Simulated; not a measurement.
## Quasiparticle gap of TiO2 (Anatase)

Aim: the quasiparticle gap of TiO2 (Anatase), starting from PBE.

Method: PBE, then G0W0 on it, plane waves, PAW.

**The experiments to reproduce.**

- Gap 3.28 eV: optical band gap from diffuse reflectance, bare TiO2; UV-Vis diffuse reflectance spectroscopy; powder (undecorated commercial pigmentary anatase powder (Kronos 1077), primary particles about 130 nm) (“Nano-MnO2 Decoration of TiO2 Microparticles to Promote Gaseous Ethanol Visible Photoremoval”, 2018, pmc:6164255).

- Gap 3.45 eV: optical bandgap, film annealed at 520 °C; spectroscopic ellipsometry; film (polycrystalline sol-gel film on Si(100), annealed 3 h at 520 °C) (“Photocatalytic Performance of Sol-Gel Prepared TiO2 Thin Films Annealed at Various Temperatures”, 2023, pmc:10419699).

- Gap 3.17 eV: gap from valence band edge and flat band potential; valence-band XPS and Mott-Schottky plots; film (“Enhancement of Titania Photoanode Performance by Sandwiching Copper between Two Titania Layers”, 2020, pmc:7579609).

- Gap 3.87 eV: direct optical gap from Tauc plot; UV-vis absorption, Tauc plot; film (thin TiO2 layer grown by atomic layer deposition) (“Development of 2-in-1 Sensors for the Safety Assessment of Lithium-Ion Batteries via Early Detection of Vapors Produced by Electrolyte Solvents”, 2023, pmc:10251352).

- Gap 3.98 eV: direct quasiparticle gap around Gamma; experiment quoted from earlier work; bulk crystal (anatase, value from earlier experiment) (quoted in “Giant exciton Mott density in anatase TiO2”, 2020, arxiv:2007.10051).

This is a selection; 13 further reports are not listed.

This is a report of a sequence of runs, with most program output left out.

## Step 1: Starting point

Symmetry: I4_1/amd, No. 141, tetragonal system. Conventional cell: a = 3.784 Å, b = 3.784 Å, c = 9.515 Å, α = 90.00°, β = 90.00°, γ = 90.00°. Nearest to Ti lie 6 O at 1.93 to 1.98 Å. Nearest to O lie 3 Ti at 1.93 to 1.98 Å. Farther neighbours and most contacts between anions are not listed.

The cell and positions come from the Crystallography Open Database and are kept as given unless a step says otherwise. The default PAW set here is soft_1. Its files were made with PBE.

## Step 2: The PBE band structure

The cheap functional maps the bands first; the places of the edges decide which points the dearer methods must see.

This step: DFT, PBE, plane waves, PAW.

input.yaml reads:

```yaml
crystal:
  lattice:
    - [-1.8921, 1.8921, 4.7573]
    - [1.8921, -1.8921, 4.7573]
    - [1.8921, 1.8921, -4.7573]
  atoms:
    - { symbol: Ti, position: [0.0, 0.0, 0.0] }
    - { symbol: Ti, position: [0.75, 0.25, 0.5] }
    - { symbol: O, position: [0.2081, 0.2081, 0.0] }
    - { symbol: O, position: [0.9581, 0.4581, 0.5] }
    - { symbol: O, position: [0.5419, 0.0419, 0.5] }
    - { symbol: O, position: [0.7919, 0.7919, 0.0] }
kpoints:
  mp_grid: { grid: [8, 8, 8] }
  band_path:
    path:
      - [[0.0, 0.0, 0.0], [0.0, 0.0, 0.5], [0.25, 0.25, 0.25], [0.0, 0.5, 0.0], [0.0, 0.0, 0.0], [0.5, 0.5, -0.5], [0.28954641, 0.71045359, -0.28954641]]
      - [[-0.28954641, 0.28954641, 0.28954641], [0.0, 0.0, 0.0]]
      - [[0.0, 0.0, 0.5], [-0.07909283, 0.07909283, 0.5]]
      - [[0.5, 0.5, -0.07909283], [0.5, 0.5, -0.5]]
    npoints: 10
hamiltonian:
  xc: pbe
  pseudopotentials: { kind: paw, paw: { folder: "./paw" } }
scf:
  occupations: { method: fermi_dirac, width: 0.02 }
  n_extra_bands: 6
output:
  eigenvalues: true
  write_density: true
  write_potential: true
  elf: true
  volumetric_format: npy
```

On the command line:

```bash
dft run input.yaml --threads 3 --pin off --max-ram 92160MiB --backend cuda --events-out ev --progress --plain --runs-dir out --devices 1 --max-vram 13GiB
```

Wall time 8 s (1 × NVIDIA H100 80GB HBM3 (shared by 6 runs) with 3 threads of AMD EPYC 7R13 (Zen 3), shared host); peak memory 0.93 GiB; 3.2 s of CPU time.

Numbers from this step:

| Quantity | Value |
| --- | --- |
| filled bands | 24 |
| gap | 2.124 eV |
| valence top at | k = (0.000, 0.000, 0.450) |
| conduction bottom at | Γ |
| least direct gap | 2.463 eV |

The gap is indirect, with the least direct gap 0.34 eV higher.

Electronic bands along the path, in eV, zero at the top of the highest nominally filled band:

| point | band 21 | band 22 | band 23 | band 24 | band 25 | band 26 | band 27 | band 28 |
| --- | --- | --- | --- | --- | --- | --- | --- | --- |
| Γ | -0.76 | -0.76 | -0.47 | -0.47 | 2.12 | 2.86 | 4.00 | 4.00 |
| halfway | -1.84 | -0.96 | -0.60 | -0.25 | 2.99 | 3.14 | 3.52 | 3.75 |
| X | -2.06 | -2.06 | -0.05 | -0.05 | 3.36 | 3.36 | 3.83 | 3.83 |
| halfway | -1.80 | -1.80 | -0.14 | -0.14 | 3.43 | 3.43 | 3.77 | 3.77 |
| P | -1.59 | -1.59 | -0.25 | -0.25 | 3.59 | 3.59 | 3.62 | 3.62 |
| halfway | -1.89 | -0.96 | -0.59 | -0.36 | 3.16 | 3.29 | 3.69 | 3.72 |
| N | -1.97 | -0.95 | -0.84 | -0.64 | 3.25 | 3.57 | 3.58 | 3.68 |
| halfway | -1.35 | -0.80 | -0.78 | -0.52 | 2.98 | 3.24 | 3.34 | 3.61 |
| Γ | -0.76 | -0.76 | -0.47 | -0.47 | 2.12 | 2.86 | 4.00 | 4.00 |
| halfway | -1.07 | -1.07 | -0.24 | -0.24 | 2.23 | 2.75 | 3.84 | 3.84 |
| M | -1.26 | -1.26 | -0.12 | -0.12 | 2.48 | 2.48 | 3.78 | 3.78 |
| halfway | -1.30 | -0.71 | -0.61 | -0.56 | 2.74 | 3.21 | 3.42 | 3.55 |
| S | -1.19 | -0.94 | -0.91 | -0.82 | 3.23 | 3.49 | 3.59 | 3.63 |
| jump to S0 | -1.19 | -0.94 | -0.91 | -0.82 | 3.23 | 3.49 | 3.59 | 3.63 |
| halfway | -1.49 | -0.92 | -0.82 | -0.56 | 3.13 | 3.32 | 3.34 | 3.64 |
| Γ | -0.76 | -0.76 | -0.47 | -0.47 | 2.12 | 2.86 | 4.00 | 4.00 |
| jump to X | -2.06 | -2.06 | -0.05 | -0.05 | 3.36 | 3.36 | 3.83 | 3.83 |
| halfway | -2.02 | -2.02 | -0.06 | -0.06 | 3.35 | 3.35 | 3.82 | 3.82 |
| R | -1.90 | -1.90 | -0.09 | -0.09 | 3.33 | 3.33 | 3.78 | 3.78 |
| jump to G | -1.90 | -1.90 | -0.09 | -0.09 | 3.33 | 3.33 | 3.78 | 3.78 |
| halfway | -1.09 | -1.09 | -0.53 | -0.53 | 3.06 | 3.06 | 3.55 | 3.55 |
| M | -1.26 | -1.26 | -0.12 | -0.12 | 2.48 | 2.48 | 3.78 | 3.78 |

Electrostatic potential energy in the ac plane of the conventional cell at fractional y = 0.000, with atoms of Ti and O within 0.2 Å of it. With pseudopotentials it is smooth inside the atoms' cores, unlike the true potential.

Ten even steps from '_' (-35 eV) to '@' (14 eV), each cell a mean:
```
____..++**::____..==##--..__
::--++####--..__..++%%**==::
**##%%%%%%##++++**%%%%%%####
::==##%%##**++++++##%%%%**--
__..==##++::..__..--****::__
__..++**--________..==**--..
**##%%##--..______..++%%%%**
@@@@@@%%**==::::--++##%%@@@@
@@@@@@@@%%%%##**##%%%%@@@@@@
@@@@@@@@@@**--::==##@@@@@@@@
@@@@@@@@##::____..==@@@@@@@@
@@@@@@@@%%==..__::++@@@@@@@@
@@@@@@@@@@%%##**##@@@@@@@@@@
@@@@@@@@@@@@@@@@@@@@@@@@@@@@
@@@@@@@@@@@@@@@@@@@@@@@@@@@@
@@@@@@@@@@@@@@@@@@@@@@@@@@@@
@@@@@@@@@@@@@@@@@@@@@@@@@@@@
--++%%@@@@@@@@@@@@@@@@@@**==
__..==@@@@@@@@@@@@@@@@##::__
__::++@@@@@@@@@@@@@@@@%%==..
++**%%@@@@@@@@@@@@@@@@@@##++
++++##%%@@@@@@@@@@@@%%%%**++
__..--**%%@@@@@@@@%%%%++::..
____..==##**==--==####--____
```
Columns run along a (3.8 Å; values clipped at the 3rd and 97th percentile), rows up along c (9.5 Å), edges of the conventional cell, whose origin can differ from the input's. Atoms in or near the plane, at fractional coordinates: Ti at (0.00, 0.00), Ti at (0.50, 0.75), O at (0.00, 0.21), O at (0.50, 0.96), O at (0.50, 0.54), O at (0.00, 0.79).

Valence density in the ac plane of the conventional cell at fractional y = 0.000, with atoms of Ti and O within 0.2 Å of it. It is the smooth field of the valence electrons, not physical close to the nuclei.

Values in e/Å³, 24 rows by 14 columns, each cell a mean:
```
 9  6  3  1  1  3  6  8  5  2  1  1  4  8
 3  2  1  0  1  2  5  6  4  2  1  0  1  2
 1  1  0  0  0  1  1  2  1  1  0  0  0  1
 3  2  1  0  0  0  1  1  1  0  0  1  1  3
 8  5  2  1  1  2  4  5  3  1  1  1  3  6
 6  4  2  1  2  5 10 11  8  3  1  1  2  5
 1  1  1  0  1  4  8  9  6  3  1  0  1  1
 0  0  0  0  0  1  2  3  2  1  0  0  0  0
 0  0  0  0  0  0  1  1  1  0  0  0  0  0
 0  0  0  0  1  1  3  3  2  1  0  0  0  0
 0  0  0  0  1  3  6  8  5  2  1  0  0  0
 0  0  0  0  1  2  5  6  4  1  0  0  0  0
 0  0  0  0  0  1  1  1  1  0  0  0  0  0
 0  0  0  0  0  0  0  0  0  0  0  0  0  0
 0  0  0  0  0  0  0  0  0  0  0  0  0  0
 0  0  0  0  0  0  0  0  0  0  0  0  0  0
 0  0  0  0  0  0  0  0  0  0  0  0  0  0
 3  2  1  0  0  0  0  0  0  0  0  0  1  2
 8  5  2  0  0  0  0  0  0  0  0  1  3  6
 6  4  2  0  0  0  0  0  0  0  0  1  2  5
 2  1  1  0  0  0  0  0  0  0  0  0  1  1
 1  1  0  0  0  0  0  0  0  0  0  0  0  1
 5  3  1  0  0  0  0  0  0  0  0  1  2  4
11  8  3  1  1  1  2  3  2  1  1  2  5 10
```
Columns run along a (3.8 Å), rows up along c (9.5 Å), edges of the conventional cell, whose origin can differ from the input's. Atoms in or near the plane, at fractional coordinates: Ti at (0.00, 0.00), Ti at (0.50, 0.75), O at (0.00, 0.21), O at (0.50, 0.96), O at (0.50, 0.54), O at (0.00, 0.79).

## Step 3: The quasiparticle correction

G0W0 replaces the xc potential by the self-energy, built once from these orbitals. Only a window of levels is corrected, while the sums run over the empty bands that the input names.

This step: G0W0 on PBE, plane waves, PAW.

input.yaml, the sections that differ from step 2:

```yaml
kpoints:
  mp_grid: { grid: [6, 6, 6] }
scf:
  occupations: { method: fixed }
gw:
  n_empty_bands: 539
  ecut_chi: 230.0
  qp_bands: [v2, c2]
  qp_kpoints: band_edges
  screening: { model: contour_deformation }
# crystal, hamiltonian: as in step 2
# output: removed
```

Run time: 1.7 min. Hardware: 1 × NVIDIA H100 80GB HBM3 (shared by 6 runs) with 3 threads; peak memory 3.1 GiB.

This step gave:

```yaml
bands_summed: 563
rpa_eps_infinity_on_this_mesh_eigenvalues: 5.992, 6.546, 6.546
plane_waves_in_the_screening_matrix: 559
q_points_in_the_mesh: 216
g0w0_gap_on_the_mesh: 3.661 eV
k_of_the_valence_top: 0, 0, -0.5
k_of_the_conduction_bottom: 0, 0, 0
starting_gap_on_the_mesh: 2.170 eV
z_at_the_valence_top: 0.7038
z_at_the_conduction_bottom: 0.7278
least_direct_g0w0_gap_on_the_computed_points: 3.997 eV
```

The gap on the mesh goes from 2.17 eV to 3.66 eV, a correction of +1.49 eV. Between the two edge states, bare exchange in place of the xc potential would open the gap by 12.59 eV, and correlation takes back 11.10 eV. The start differs from the 2.12 eV found before because this mesh misses an edge.

Limits: finite bands, cutoff and mesh. v1 is the top filled band, c1 the lowest empty one. Levels before and after the correction, in eV, zero at the valence-band top of each column:

|  | conduction bottom | valence top |
| --- | --- | --- |
| Kohn-Sham | 2.17 | 0.00 |
| G0W0 | 3.66 | 0.00 |

|  | level | occupation | energy (eV) |
| --- | --- | --- | --- |
| Kohn-Sham | Γ v2-v1 | 2 | -0.427 |
| Kohn-Sham | Γ c1 | 0 | 2.170 |
| Kohn-Sham | Γ c2 | 0 | 2.909 |
| Kohn-Sham | (0 0 -0.5) v2-v1 | 2 | 0.000 |
| Kohn-Sham | (0 0 -0.5) c1-c2 | 0 | 3.404 |
| G0W0 | Γ v2-v1 | 2 | -0.453 |
| G0W0 | Γ c1 | 0 | 3.661 |
| G0W0 | Γ c2 | 0 | 4.497 |
| G0W0 | (0 0 -0.5) v2-v1 | 2 | 0.000 |
| G0W0 | (0 0 -0.5) c1-c2 | 0 | 5.005 |

Mean over the mesh in bins of 0.25 1/Å. Table of static inverse dielectric function, diagonal by length of q+G:

length of q+G (Å⁻¹), static inverse dielectric function, diagonal and a bar from the least value:
```
     0.28      0.178 
     0.52      0.219 #
     0.99      0.338 ######
     1.23      0.407 #########
     1.76      0.551 ##############
     2.01      0.612 ################
     2.50      0.708 ####################
     2.75      0.747 #####################
     3.00      0.779 ######################
     3.50      0.831 ########################
     3.75      0.850 #########################
     4.25      0.882 ##########################
     4.50      0.895 ###########################
     5.00      0.917 ############################
     5.26      0.927 ############################
     5.50      0.935 ############################
     6.00      0.950 #############################
     6.25      0.957 #############################
     6.75      0.967 #############################
     7.00      0.972 ##############################
     7.50      0.980 ##############################
     7.70      0.982 ##############################
```

The parts of the quasiparticle energy at the two band edges (eV; QP = start + Σx + Σc − Vxc):

| run | edge | start | Σx | Σc | Vxc | Z | QP |
| --- | --- | --- | --- | --- | --- | --- | --- |
| G0W0 | valence top | 7.22 | -25.81 | 4.41 | -20.94 | 0.70 | 6.75 |
| G0W0 | conduction bottom | 9.39 | -13.08 | -6.69 | -20.79 | 0.73 | 10.41 |

The mesh misses an edge: the PBE gap is 2.17 eV on it and 2.12 eV over path and its own mesh together. Taking the shift of +1.49 eV as rigid gives 3.61 eV for the zone.

## Step 4: Summary of results

* PBE gap: 2.12 eV, indirect
* G0W0 gap on the mesh: 3.66 eV, from k = (0.000, 0.000, -0.500) to k = Γ
* G0W0 gap over the zone (rigid shift): 3.61 eV
* GW settings: 6×6×6 mesh, 539 empty bands, screening to 230 eV
* known limits: not at the basis limit

In words: G0W0 changes the gap by +1.49 eV, from 2.17 eV to 3.66 eV on the mesh: the valence edge shifts by −0.47 eV and the conduction edge by +1.02 eV on the run's own scale. Z is 0.70 and 0.73 at the edges, as usual for well-defined quasiparticles. The GW step took 1.7 min, about 13 times the 8 s of the PBE step. Bands and cutoff are finite, so the gap is not at the basis limit. The miss can reach some tenths of an eV and take either sign; the mesh is an error of its own. Against experiment, by G0W0@PBE: the gap of 3.61 eV lies +0.33 eV from the measured 3.28 eV (optical, 2018); the gap of 3.61 eV lies +0.16 eV from the measured 3.45 eV (optical, 2023); the gap of 3.61 eV lies +0.44 eV from the measured 3.17 eV (kind not stated, 2020); the direct gap of 4.00 eV lies +0.13 eV from the measured 3.87 eV (direct, 2023); the direct gap of 4.00 eV lies +0.02 eV from the measured 3.98 eV (electronic, quoted 2020). An exciton line or allowed optical edge lies below the quasiparticle gap by the binding energy; a forbidden edge can push the onset above it. The calculation has static nuclei and no excitons; a measured gap holds zero-point and thermal motion, which mostly lowers it.

[Paths, hosts, dates, memory and timing lines, banners, echoed tables and standing remarks are left out of the program output.]

[Logs are printed without paths, hosts, clocks, repeated set-up lines and the standing remarks that a program may print on its own settings, such as how far it seeks lower states.]

[Runs of the session that timed out or met a known fault of the program may be left out.]

[Cells called generated may have been cut or substituted from an entry of the Crystallography Open Database or the Materials Project.]

[Hosts, paths, dates, database ids (printed as entryN), source tags and the programs' standing remarks are cut or masked in the printed files.]
